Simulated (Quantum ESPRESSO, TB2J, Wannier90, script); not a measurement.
# VPt3: a test of exchange couplings that could not be completed, part 2 of 2

Aim: exchange couplings of VPt3 from a Wannier model, and a test of them on the energies of other orders.

Quantum ESPRESSO, Wannier90 and TB2J; PBE, plane waves, collinear spins.

So far. Step 2 (Collinear state): The run ends ferromagnetic; some typed moments changed sign, turned or fell under 0.15 μB.

### 7. Couplings by TB2J

Command:

```
OMP_NUM_THREADS=1 wann2J.py --posfile POSCAR --efermi 22.8178 --kmesh 7 7 7 --elements Pt V --prefix_up w_up --prefix_down w_dn --emin -11.4 --nz 60 --rcut 8 --np 1 --output_path TB2J_results > tb2j.out
```

Numbers of over 12 decimals in the logs are rounded to 6 here.

What it wrote:

```text
TB2J version 0.9.22
Copyright (C) 2018-2026  TB2J group.
This software is distributed with the 2-Clause BSD License, without any warranty. For more details, see the LICENSE file delivered with this software.
Reading atomic structure from file ./POSCAR.
Reading Wannier90 hamiltonian: spin up.
Reading Wannier90 hamiltonian: spin down.
Starting to calculate exchange.
Using CPU for calculation.
starting to prepare eigenvalues and eigenvectors for 343 k-points...
Finished preparing eigenvalues and eigenvectors.
starting to prepare eigenvalues and eigenvectors for 343 k-points...
Finished preparing eigenvalues and eigenvectors.
A gap is found at -10.677453, set emin to it.
Green's function Calculation started.
All calculation finished. The results are in TB2J_results directory.
```

The first shells as TB2J gives them (meV; mean, least and largest), not tested:

```csv
pair,distance (Å),pairs,mean,least,largest
Pt-V opposed,2.737,24,-0.297,-0.297,-0.296
Pt-Pt,2.737,24,0.00813,0.0081,0.0082
V-V,3.870,6,2.24,2.24,2.24
Pt-Pt,3.870,18,8.3e-4,6.0e-4,0.0013
Pt-V opposed,4.740,48,-0.0458,-0.0465,-0.0447
```

### 8. Order ferro ++++

The input, order.in:

```
&control
  calculation = 'scf', prefix = 'w', outdir = './tmp', pseudo_dir = './pseudo'
/
&system
  ibrav = 0, nat = 4, ntyp = 2
  ecutwfc = 63
  occupations = 'smearing', smearing = 'fd', degauss = 0.003675
  nspin = 2
  starting_magnetization(1) = 0.173
  starting_magnetization(2) = 0.050
/
&electrons
  conv_thr = 1e-07, mixing_beta = 0.25, mixing_mode = 'local-TF', electron_maxstep = 100
/
CELL_PARAMETERS angstrom
 3.87000000 0.00000000 0.00000000
 0.00000000 3.87000000 0.00000000
 0.00000000 0.00000000 3.87000000
ATOMIC_SPECIES
 V 1.0 V.upf
 Pt 1.0 Pt.upf
ATOMIC_POSITIONS crystal
 V 0.00000000 0.00000000 0.00000000
 Pt 0.00000000 0.50000000 0.50000000
 Pt 0.50000000 0.00000000 0.50000000
 Pt 0.50000000 0.50000000 0.00000000
K_POINTS automatic
 8 8 8 0 0 0
```

Command:

```
OMP_NUM_THREADS=1 mpirun -n 4 pw.x -nk 4 -in order.in > order.out
```

What it wrote:

```text
[excerpt: banner, timings and solver notes left out]
[banner, memory and clock lines left out]
     bravais-lattice index     =            0
     lattice parameter (alat)  =       7.3132  a.u.
     unit-cell volume          =     391.1375 (a.u.)^3
     number of atoms/cell      =            4
     number of atomic types    =            2
     number of electrons       =        67.00
[...]
xc contribution           =    -165.72228980 Ry
     ewald contribution        =    -709.34885759 Ry
     total magnetization       =     1.29 Bohr mag/cell
     absolute magnetization    =     1.97 Bohr mag/cell
     convergence has been achieved in  10 iterations
     XML data file, charge density, pseudopotentials, collected wavefunctions
                                        0.00s GPU  (     559 calls)
                                        0.00s GPU  (     559 calls)
[key lines of the parts left out:]
!    total energy              =    -931.26629612 Ry
the Fermi energy is    22.8262 ev
```

The job ended after 39 s (4 MPI ranks).

The run ends ferromagnetic, with a largest moment of 1.48 μB and 0.006 eV an atom from the first run.

### 9. Order antiferro q=(0,0,1/2) +−+−−++−

The input, order.in:

```
&control
  calculation = 'scf', prefix = 'w', outdir = './tmp', pseudo_dir = './pseudo'
/
&system
  ibrav = 0, nat = 8, ntyp = 4
  ecutwfc = 63
  occupations = 'smearing', smearing = 'fd', degauss = 0.003675
  nspin = 2
  starting_magnetization(1) = 0.173
  starting_magnetization(2) = -0.173
  starting_magnetization(3) = 0.050
  starting_magnetization(4) = -0.050
/
&electrons
  conv_thr = 1e-07, mixing_beta = 0.25, mixing_mode = 'local-TF', electron_maxstep = 100
/
CELL_PARAMETERS angstrom
 3.87000000 0.00000000 0.00000000
 0.00000000 3.87000000 0.00000000
 0.00000000 0.00000000 7.74000000
ATOMIC_SPECIES
 V1 1.0 V.upf
 V2 1.0 V.upf
 Pt1 1.0 Pt.upf
 Pt2 1.0 Pt.upf
ATOMIC_POSITIONS crystal
 V1 0.00000000 0.00000000 0.00000000
 V2 0.00000000 0.00000000 0.50000000
 Pt1 0.00000000 0.50000000 0.25000000
 Pt2 0.00000000 0.50000000 0.75000000
 Pt2 0.50000000 0.00000000 0.25000000
 Pt1 0.50000000 0.00000000 0.75000000
 Pt1 0.50000000 0.50000000 0.00000000
 Pt2 0.50000000 0.50000000 0.50000000
K_POINTS automatic
 8 8 4 0 0 0
```

What it wrote:

```text
[excerpt: banner, timings and solver notes left out]
[banner, memory and clock lines left out]
     bravais-lattice index     =            0
     lattice parameter (alat)  =       7.3132  a.u.
     unit-cell volume          =     782.2751 (a.u.)^3
     number of atoms/cell      =            8
     number of atomic types    =            4
     number of electrons       =       134.00
[...]
xc contribution           =    -331.42922923 Ry
     ewald contribution        =   -1418.69771514 Ry
     total magnetization       =    -0.00 Bohr mag/cell
     absolute magnetization    =     2.96 Bohr mag/cell
     convergence has been achieved in  13 iterations
     XML data file, charge density, pseudopotentials, collected wavefunctions
                                        0.00s GPU  (    1114 calls)
                                        0.00s GPU  (    1114 calls)
[key lines of the parts left out:]
!    total energy              =   -1862.51647649 Ry
the Fermi energy is    22.9041 ev
```

The job ended after 5.2 min (4 MPI ranks).

The run ends antiferromagnetic, with a largest moment of 1.25 μB and 0.033 eV an atom from the first run.

### 10. Order antiferro q=(0,0,1/2) +−+−−+−+

order.in: that of step 9 with these lines changed.

```diff
@@ -32,4 +32,4 @@
  Pt1 0.50000000 0.00000000 0.75000000
- Pt1 0.50000000 0.50000000 0.00000000
- Pt2 0.50000000 0.50000000 0.50000000
+ Pt2 0.50000000 0.50000000 0.00000000
+ Pt1 0.50000000 0.50000000 0.50000000
 K_POINTS automatic
```

What it wrote:

```text
[excerpt: banner, timings and solver notes left out]
[banner, memory and clock lines left out]
     bravais-lattice index     =            0
     lattice parameter (alat)  =       7.3132  a.u.
     unit-cell volume          =     782.2751 (a.u.)^3
     number of atoms/cell      =            8
     number of atomic types    =            4
     number of electrons       =       134.00
[...]
xc contribution           =    -331.42921971 Ry
     ewald contribution        =   -1418.69771514 Ry
     total magnetization       =    -0.00 Bohr mag/cell
     absolute magnetization    =     2.96 Bohr mag/cell
     convergence has been achieved in  13 iterations
     XML data file, charge density, pseudopotentials, collected wavefunctions
                                        0.00s GPU  (    1153 calls)
                                        0.00s GPU  (    1153 calls)
[key lines of the parts left out:]
!    total energy              =   -1862.51647650 Ry
the Fermi energy is    22.9041 ev
```

Elapsed: 5.3 min, on 4 MPI ranks.

The run ends antiferromagnetic, with a largest moment of 1.25 μB and 0.033 eV an atom from the first run.

### 11. Outcome

```json
{
  "test of the couplings": "not completed"
}
```

In words: The Wannier model misses the run's bands near the Fermi energy by more than the limits of 50 meV r.m.s. or 400 meV, so its couplings aren't tested.

[Logs and program files are shortened in this print: banners, set-up blocks, solver, clock and traceback lines can be left out without a mark of their own.]

[Logs are printed without paths, hosts, clocks, repeated set-up lines and the standing remarks that a program may print on its own settings, such as how far it seeks lower states.]

[Hosts, paths, dates, database ids (printed as entryN), source tags and the programs' standing remarks are cut or masked in the printed files.]

[Where a cell is said to come from a database of computed structures, the database is the Materials Project.]

[Lattice constants of own cells that a recipe calls measured were typed without a cited source.]

[This study's Quantum ESPRESSO runs used version 7.5.]
